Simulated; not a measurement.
# Cost against accuracy: 1,4-phenylene with thiolate ends, between Au (111) faces with adatoms, part 4 of 5

Which setting matters most for the conductance?

The experiment to be reproduced. STM junctions of 1,4-benzenedithiol between gold under a temperature difference gave a thermopower of +8.7 μV/K at room temperature (Reddy et al., Science (2007), as cited in arXiv:1509.02817). A mean conductance of 0.011 G0 was reported over several thousand break junctions of 1,4-benzenedithiol on gold, and other work gave 0.011 to 0.015 G0 (as cited in arXiv:0907.4674).

DFT PBE, plane waves, PAW; relaxation of a junction, electrodes held but for their tips (the session's first sound run).

So far, conductance of the junction (G₀): step 3 (the open system, setting PBE, 4x4, 420 eV, cutoff 420 eV) 0.507; step 11 (k-mesh 2×2×1) 0.490; step 13 (k-mesh 6×6×1) 0.530; step 15 (cutoff 280 eV) 0.459; step 17 (cutoff 340 eV) 0.499.

## 19. Relaxing the junction, 86 atoms

This step: DFT PBE, plane waves, PAW; relaxation of a junction, electrodes held but for their tips.

System of this step: 1,4-phenylene with thiolate ends, between Au (111) faces with adatoms. The cell holds 86 atoms: 74 Au, 2 S, 6 C and 4 H. Its edges and angles: a = 8.825 Å, b = 8.825 Å, c = 29.611 Å, α = 90.0°, β = 90.0°, γ = 60.0°. Electrodes: Au (111) 3x3 face with an adatom; the apex atoms were set 8.332 Å apart; the free molecule is Sc1ccc(S)cc1. Regions: lower lead, 37 atoms (37 Au); bridge, 12 atoms (2 S, 6 C and 4 H); upper lead, 37 atoms (37 Au). The structure is stacked along c, and the current runs across the ab planes.

The bridge and the electrodes' tips relax, while 72 atoms stay at the lead's spacing, so that the ends still repeat as a lead.

File input.yaml:

```yaml
crystal:
  lattice:
    - [8.8246926292, 0.0, 0.0]
    - [4.4123463146, 7.6424079975, 0.0]
    - [0.0, 0.0, 29.6112781909]
  atoms:
    - { symbol: Au, position: [0.722222222, 0.722222222, 0.0] }
    - { symbol: Au, position: [0.722222222, 0.055555556, 0.0] }
    - { symbol: Au, position: [0.722222222, 0.388888889, 0.0] }
    - { symbol: Au, position: [0.055555556, 0.722222222, 0.0] }
    - { symbol: Au, position: [0.055555556, 0.055555556, 0.0] }
    - { symbol: Au, position: [0.055555556, 0.388888889, 0.0] }
    - { symbol: Au, position: [0.388888889, 0.722222222, 0.0] }
    - { symbol: Au, position: [0.388888889, 0.055555556, 0.0] }
    - { symbol: Au, position: [0.388888889, 0.388888889, 0.0] }
    - { symbol: Au, position: [0.833333333, 0.833333333, 0.081110214] }
    - { symbol: Au, position: [0.833333333, 0.166666667, 0.081110214] }
    - { symbol: Au, position: [0.833333333, 0.5, 0.081110214] }
    - { symbol: Au, position: [0.166666667, 0.833333333, 0.081110214] }
    - { symbol: Au, position: [0.166666667, 0.166666667, 0.081110214] }
    - { symbol: Au, position: [0.166666667, 0.5, 0.081110214] }
    - { symbol: Au, position: [0.5, 0.833333333, 0.081110214] }
    - { symbol: Au, position: [0.5, 0.166666667, 0.081110214] }
    - { symbol: Au, position: [0.5, 0.5, 0.081110214] }
    - { symbol: Au, position: [0.944444444, 0.944444444, 0.162220429] }
    - { symbol: Au, position: [0.944444444, 0.277777778, 0.162220429] }
    - { symbol: Au, position: [0.944444444, 0.611111111, 0.162220429] }
    - { symbol: Au, position: [0.277777778, 0.944444444, 0.162220429] }
    - { symbol: Au, position: [0.277777778, 0.277777778, 0.162220429] }
    - { symbol: Au, position: [0.277777778, 0.611111111, 0.162220429] }
    - { symbol: Au, position: [0.611111111, 0.944444444, 0.162220429] }
    - { symbol: Au, position: [0.611111111, 0.277777778, 0.162220429] }
    - { symbol: Au, position: [0.611111111, 0.611111111, 0.162220429] }
    - { symbol: Au, position: [0.055555556, 0.055555556, 0.243330643] }
    - { symbol: Au, position: [0.055555556, 0.388888889, 0.243330643] }
    - { symbol: Au, position: [0.055555556, 0.722222222, 0.243330643] }
    - { symbol: Au, position: [0.388888889, 0.055555556, 0.243330643] }
    - { symbol: Au, position: [0.388888889, 0.388888889, 0.243330643] }
    - { symbol: Au, position: [0.388888889, 0.722222222, 0.243330643] }
    - { symbol: Au, position: [0.722222222, 0.055555556, 0.243330643] }
    - { symbol: Au, position: [0.722222222, 0.388888889, 0.243330643] }
    - { symbol: Au, position: [0.722222222, 0.722222222, 0.243330643] }
    - { symbol: Au, position: [0.5, 0.5, 0.318763142] }
    - { symbol: S, position: [0.380132975, 0.389228197, 0.369980961] }
    - { symbol: C, position: [0.44754037, 0.451761059, 0.419797638] }
    - { symbol: C, position: [0.608873903, 0.445239442, 0.421635589] }
    - { symbol: C, position: [0.660821576, 0.493851898, 0.461099892] }
    - { symbol: C, position: [0.55245733, 0.548241111, 0.499092145] }
    - { symbol: C, position: [0.391123817, 0.554762667, 0.497254201] }
    - { symbol: C, position: [0.339176196, 0.506150132, 0.457789904] }
    - { symbol: S, position: [0.619864737, 0.6107741, 0.548908809] }
    - { symbol: H, position: [0.696055352, 0.402073405, 0.392624872] }
    - { symbol: H, position: [0.786712601, 0.488358851, 0.461885648] }
    - { symbol: H, position: [0.303942232, 0.597928788, 0.52626493] }
    - { symbol: H, position: [0.213285322, 0.511642849, 0.457004184] }
    - { symbol: Au, position: [0.5, 0.5, 0.600126643] }
    - { symbol: Au, position: [0.277777778, 0.277777778, 0.675559143] }
    - { symbol: Au, position: [0.277777778, 0.611111111, 0.675559143] }
    - { symbol: Au, position: [0.277777778, 0.944444444, 0.675559143] }
    - { symbol: Au, position: [0.611111111, 0.277777778, 0.675559143] }
    - { symbol: Au, position: [0.611111111, 0.611111111, 0.675559143] }
    - { symbol: Au, position: [0.611111111, 0.944444444, 0.675559143] }
    - { symbol: Au, position: [0.944444444, 0.277777778, 0.675559143] }
    - { symbol: Au, position: [0.944444444, 0.611111111, 0.675559143] }
    - { symbol: Au, position: [0.944444444, 0.944444444, 0.675559143] }
    - { symbol: Au, position: [0.388888889, 0.388888889, 0.756669357] }
    - { symbol: Au, position: [0.388888889, 0.722222222, 0.756669357] }
    - { symbol: Au, position: [0.388888889, 0.055555556, 0.756669357] }
    - { symbol: Au, position: [0.722222222, 0.388888889, 0.756669357] }
    - { symbol: Au, position: [0.722222222, 0.722222222, 0.756669357] }
    - { symbol: Au, position: [0.722222222, 0.055555556, 0.756669357] }
    - { symbol: Au, position: [0.055555556, 0.388888889, 0.756669357] }
    - { symbol: Au, position: [0.055555556, 0.722222222, 0.756669357] }
    - { symbol: Au, position: [0.055555556, 0.055555556, 0.756669357] }
    - { symbol: Au, position: [0.5, 0.5, 0.837779571] }
    - { symbol: Au, position: [0.5, 0.833333333, 0.837779571] }
    - { symbol: Au, position: [0.5, 0.166666667, 0.837779571] }
    - { symbol: Au, position: [0.833333333, 0.5, 0.837779571] }
    - { symbol: Au, position: [0.833333333, 0.833333333, 0.837779571] }
    - { symbol: Au, position: [0.833333333, 0.166666667, 0.837779571] }
    - { symbol: Au, position: [0.166666667, 0.5, 0.837779571] }
    - { symbol: Au, position: [0.166666667, 0.833333333, 0.837779571] }
    - { symbol: Au, position: [0.166666667, 0.166666667, 0.837779571] }
    - { symbol: Au, position: [0.611111111, 0.611111111, 0.918889786] }
    - { symbol: Au, position: [0.611111111, 0.944444444, 0.918889786] }
    - { symbol: Au, position: [0.611111111, 0.277777778, 0.918889786] }
    - { symbol: Au, position: [0.944444444, 0.611111111, 0.918889786] }
    - { symbol: Au, position: [0.944444444, 0.944444444, 0.918889786] }
    - { symbol: Au, position: [0.944444444, 0.277777778, 0.918889786] }
    - { symbol: Au, position: [0.277777778, 0.611111111, 0.918889786] }
    - { symbol: Au, position: [0.277777778, 0.944444444, 0.918889786] }
    - { symbol: Au, position: [0.277777778, 0.277777778, 0.918889786] }
kpoints:
  mp_grid: { grid: [2, 2, 1] }
scf:
  occupations: { method: fermi_dirac, width: 0.1 }
hamiltonian:
  xc: pbe
relax:
  constraints:
    - { sites: [0, 1, 2, 3, 4, 5, 6, 7, 8, 9, 10, 11, 12, 13, 14, 15, 16, 17, 18, 19, 20, 21, 22, 23, 24, 25, 26, 27, 28, 29, 30, 31, 32, 33, 34, 35, 50, 51, 52, 53, 54, 55, 56, 57, 58, 59, 60, 61, 62, 63, 64, 65, 66, 67, 68, 69, 70, 71, 72, 73, 74, 75, 76, 77, 78, 79, 80, 81, 82, 83, 84, 85] }
  f_tol: 0.05
  max_steps: 35
```

Command:

```console
dft run input.yaml --threads 16 --pin off --max-ram 61440MiB --backend cuda --events-out ev --progress --plain --runs-dir out --max-vram 78GiB
```

Numbers of over 12 decimals in the logs are rounded to 6 here.

Log:

```text
[...]
SCF 1 converged in 8 iterations: F = -976414.215691 eV  dr2 = 3.80e-6
[...]
SCF 2 converged in 6 iterations: F = -976414.332000 eV  dr2 = 4.37e-6
[...]
SCF 3 converged in 5 iterations: F = -976414.417946 eV  dr2 = 1.07e-5
[...]
SCF 4 converged in 5 iterations: F = -976414.432638 eV  dr2 = 1.55e-6
[...]
SCF 5 converged in 5 iterations: F = -976414.434431 eV  dr2 = 4.24e-7
[...]
- { symbol: C, position: [0.337975, 0.506135, 0.457449] }
    - { symbol: S, position: [0.618294, 0.603589, 0.548332] }
    - { symbol: H, position: [0.700956, 0.398818, 0.393329] }
    - { symbol: H, position: [0.788689, 0.486772, 0.463642] }
    - { symbol: H, position: [0.299044, 0.601182, 0.525561] }
    - { symbol: H, position: [0.211311, 0.513228, 0.455248] }
[...]
- { symbol: Au, position: [0.944444444, 0.277778, 0.918890] }
    - { symbol: Au, position: [0.277777778, 0.611111, 0.918890] }
    - { symbol: Au, position: [0.277778, 0.944444, 0.918890] }
    - { symbol: Au, position: [0.277778, 0.277778, 0.918890] }
[key lines of the parts left out:]
SCF converged after 2 iterations
```

The job ended after 9.3 s (1 × NVIDIA GB200 with 16 threads of Arm Neoverse V2, shared host; peak memory 1.9 GiB; 29 s of CPU time).

Relaxation path:

```tsv
step	energy less that of the first step (eV)	largest force component (eV/Å)
1	0.0000	0.8586
2	-0.1163	0.9340
3	-0.2023	0.5056
4	-0.2169	0.1902
5	-0.2187	0.0374
6	-0.2187	0.0376
```

The atoms that moved most (Å):

```tsv
atom	dx	dy	dz	length
Au50	0.073	0.029	0.102	0.129
Au37	-0.073	-0.029	-0.102	0.129
S45	-0.046	-0.055	-0.017	0.073
S38	0.046	0.055	0.017	0.073
H47	0.010	-0.012	0.052	0.054
H49	-0.010	0.012	-0.052	0.054
H46	0.029	-0.025	0.021	0.043
H48	-0.029	0.025	-0.021	0.043
```

This step gave:

```yaml
energy_at_zero_smearing: -976413.8025 eV
```

The largest force component on a free atom ends at 0.038 eV/Å, under the limit of 0.05. The apex atoms end 8.54 Å apart, and their nearest bridge atoms lie at 2.30 Å (Au–S) and 2.30 Å (Au–S).

## 20. Transmission between the leads, 86 atoms

This step: DFT PBE, plane waves, PAW; transmission of a junction between electrodes.

Thicker electrodes, relaxed anew, test whether five layers screen the molecule from its image along the current.

File input.yaml:

```yaml
crystal:
  lattice:
    - [8.8246926292, 0.0, 0.0]
    - [4.4123463146, 7.6424079975, 0.0]
    - [0.0, 0.0, 29.6112781909]
  atoms:
    - { symbol: Au, position: [0.722222222, 0.722222222, 5.0e-10] }
    - { symbol: Au, position: [0.722222222, 0.055555556, 5.0e-10] }
    - { symbol: Au, position: [0.722222222, 0.388888889, 5.0e-10] }
    - { symbol: Au, position: [0.055555556, 0.722222222, 5.0e-10] }
    - { symbol: Au, position: [0.055555556, 0.055555556, 5.0e-10] }
    - { symbol: Au, position: [0.055555556, 0.388888889, 5.0e-10] }
    - { symbol: Au, position: [0.388888889, 0.722222222, 5.0e-10] }
    - { symbol: Au, position: [0.388888889, 0.055555556, 5.0e-10] }
    - { symbol: Au, position: [0.388888889, 0.388888889, 5.0e-10] }
    - { symbol: Au, position: [0.833333333, 0.833333333, 0.081110215] }
    - { symbol: Au, position: [0.833333333, 0.166666667, 0.081110215] }
    - { symbol: Au, position: [0.833333333, 0.5, 0.081110215] }
    - { symbol: Au, position: [0.166666667, 0.833333333, 0.081110215] }
    - { symbol: Au, position: [0.166666667, 0.166666667, 0.081110215] }
    - { symbol: Au, position: [0.166666667, 0.5, 0.081110215] }
    - { symbol: Au, position: [0.5, 0.833333333, 0.081110215] }
    - { symbol: Au, position: [0.5, 0.166666667, 0.081110215] }
    - { symbol: Au, position: [0.5, 0.5, 0.081110215] }
    - { symbol: Au, position: [0.944444444, 0.944444444, 0.1622204295] }
    - { symbol: Au, position: [0.944444444, 0.277777778, 0.1622204295] }
    - { symbol: Au, position: [0.944444444, 0.611111111, 0.1622204295] }
    - { symbol: Au, position: [0.277777778, 0.944444444, 0.1622204295] }
    - { symbol: Au, position: [0.277777778, 0.277777778, 0.1622204295] }
    - { symbol: Au, position: [0.277777778, 0.611111111, 0.1622204295] }
    - { symbol: Au, position: [0.611111111, 0.944444444, 0.1622204295] }
    - { symbol: Au, position: [0.611111111, 0.277777778, 0.1622204295] }
    - { symbol: Au, position: [0.611111111, 0.611111111, 0.1622204295] }
    - { symbol: Au, position: [0.055555556, 0.055555556, 0.2433306435] }
    - { symbol: Au, position: [0.055555556, 0.388888889, 0.2433306435] }
    - { symbol: Au, position: [0.055555556, 0.722222222, 0.2433306435] }
    - { symbol: Au, position: [0.388888889, 0.055555556, 0.2433306435] }
    - { symbol: Au, position: [0.388888889, 0.388888889, 0.2433306435] }
    - { symbol: Au, position: [0.388888889, 0.722222222, 0.2433306435] }
    - { symbol: Au, position: [0.722222222, 0.055555556, 0.2433306435] }
    - { symbol: Au, position: [0.722222222, 0.388888889, 0.2433306435] }
    - { symbol: Au, position: [0.722222222, 0.722222222, 0.2433306435] }
    - { symbol: Au, position: [0.4936577415, 0.4962073138, 0.315306218] }
    - { symbol: S, position: [0.3817063362, 0.3964106837, 0.3705576943] }
    - { symbol: C, position: [0.4497317939, 0.4518181342, 0.4195095668] }
    - { symbol: C, position: [0.6129950919, 0.4450423467, 0.4223354762] }
    - { symbol: C, position: [0.6620249839, 0.4938649248, 0.4614403169] }
    - { symbol: C, position: [0.5502682061, 0.5481818658, 0.4993802203] }
    - { symbol: C, position: [0.3870049081, 0.5549576533, 0.4965543109] }
    - { symbol: C, position: [0.3379750161, 0.5061350752, 0.4574494702] }
    - { symbol: S, position: [0.6182936638, 0.6035893163, 0.5483320928] }
    - { symbol: H, position: [0.7009556428, 0.3988181497, 0.3933291845] }
    - { symbol: H, position: [0.7886887232, 0.486771856, 0.4636420064] }
    - { symbol: H, position: [0.2990443572, 0.6011818503, 0.5255606026] }
    - { symbol: H, position: [0.2113112768, 0.513228144, 0.4552477807] }
    - { symbol: Au, position: [0.5063422585, 0.5037926862, 0.6035835691] }
    - { symbol: Au, position: [0.277777778, 0.277777778, 0.6755591435] }
    - { symbol: Au, position: [0.277777778, 0.611111111, 0.6755591435] }
    - { symbol: Au, position: [0.277777778, 0.944444444, 0.6755591435] }
    - { symbol: Au, position: [0.611111111, 0.277777778, 0.6755591435] }
    - { symbol: Au, position: [0.611111111, 0.611111111, 0.6755591435] }
    - { symbol: Au, position: [0.611111111, 0.944444444, 0.6755591435] }
    - { symbol: Au, position: [0.944444444, 0.277777778, 0.6755591435] }
    - { symbol: Au, position: [0.944444444, 0.611111111, 0.6755591435] }
    - { symbol: Au, position: [0.944444444, 0.944444444, 0.6755591435] }
    - { symbol: Au, position: [0.388888889, 0.388888889, 0.7566693575] }
    - { symbol: Au, position: [0.388888889, 0.722222222, 0.7566693575] }
    - { symbol: Au, position: [0.388888889, 0.055555556, 0.7566693575] }
    - { symbol: Au, position: [0.722222222, 0.388888889, 0.7566693575] }
    - { symbol: Au, position: [0.722222222, 0.722222222, 0.7566693575] }
    - { symbol: Au, position: [0.722222222, 0.055555556, 0.7566693575] }
    - { symbol: Au, position: [0.055555556, 0.388888889, 0.7566693575] }
    - { symbol: Au, position: [0.055555556, 0.722222222, 0.7566693575] }
    - { symbol: Au, position: [0.055555556, 0.055555556, 0.7566693575] }
    - { symbol: Au, position: [0.5, 0.5, 0.837779572] }
    - { symbol: Au, position: [0.5, 0.833333333, 0.837779572] }
    - { symbol: Au, position: [0.5, 0.166666667, 0.837779572] }
    - { symbol: Au, position: [0.833333333, 0.5, 0.837779572] }
    - { symbol: Au, position: [0.833333333, 0.833333333, 0.837779572] }
    - { symbol: Au, position: [0.833333333, 0.166666667, 0.837779572] }
    - { symbol: Au, position: [0.166666667, 0.5, 0.837779572] }
    - { symbol: Au, position: [0.166666667, 0.833333333, 0.837779572] }
    - { symbol: Au, position: [0.166666667, 0.166666667, 0.837779572] }
    - { symbol: Au, position: [0.611111111, 0.611111111, 0.9188897865] }
    - { symbol: Au, position: [0.611111111, 0.944444444, 0.9188897865] }
    - { symbol: Au, position: [0.611111111, 0.277777778, 0.9188897865] }
    - { symbol: Au, position: [0.944444444, 0.611111111, 0.9188897865] }
    - { symbol: Au, position: [0.944444444, 0.944444444, 0.9188897865] }
    - { symbol: Au, position: [0.944444444, 0.277777778, 0.9188897865] }
    - { symbol: Au, position: [0.277777778, 0.611111111, 0.9188897865] }
    - { symbol: Au, position: [0.277777778, 0.944444444, 0.9188897865] }
    - { symbol: Au, position: [0.277777778, 0.277777778, 0.9188897865] }
kpoints:
  mp_grid: { grid: [4, 4, 1] }
scf:
  occupations: { method: fermi_dirac, width: 0.1 }
hamiltonian:
  xc: pbe
output:
  transmission:
    leads: [[77, 0]]
    e_range: [-0.42, 0.42]
    de: 0.035
    kmesh: [4, 4]
  write_potential: true
  write_density: true
  volumetric_format: npy
```

Log:

```text
[...]
Crystal: 86 atoms, lattice volume = 1997.041 Å³
Basis set: ecut = 420 eV, 39081 PW (Γ)
Bands: 868, of which v1, the nominal top of the filled ones, is band 723 counted from 1 (722 counted from 0)
Symmetry: 2 space group operations
[...]
k-points: 10 of 16
[...]
transmission: 460 of 460 steps passed
[...]
SCF converged after 10 iterations
[...]
--- Transmission ---
  basis      : 595 plane waves across, 46 finite elements along
  points     : 10, standing for a mesh of 4 x 4
  on the GPU : 10 of these points
[...]
filled         : 4.1 meV over the level at which it is neutral
    channels       : 7.687500e0 a spin
[...]
junction   : crystal 0 to crystal 0, -0.50 to 26.71 Å
    transmission   : 5.302226e-1 a spin
[...]
resistance     : 1.5020e-2 Ω µm² beyond half of each lead's own
```

It took 2.2 min on 1 × NVIDIA GB200 with 16 threads; peak memory 9.6 GiB.

(Part 4 of 5 ends here.)

[Logs are printed without paths, hosts, clocks, repeated set-up lines and the standing remarks that a program may print on its own settings, such as how far it seeks lower states.]

[Hosts, paths, dates, database ids (printed as entryN), source tags and the programs' standing remarks are cut or masked in the printed files.]
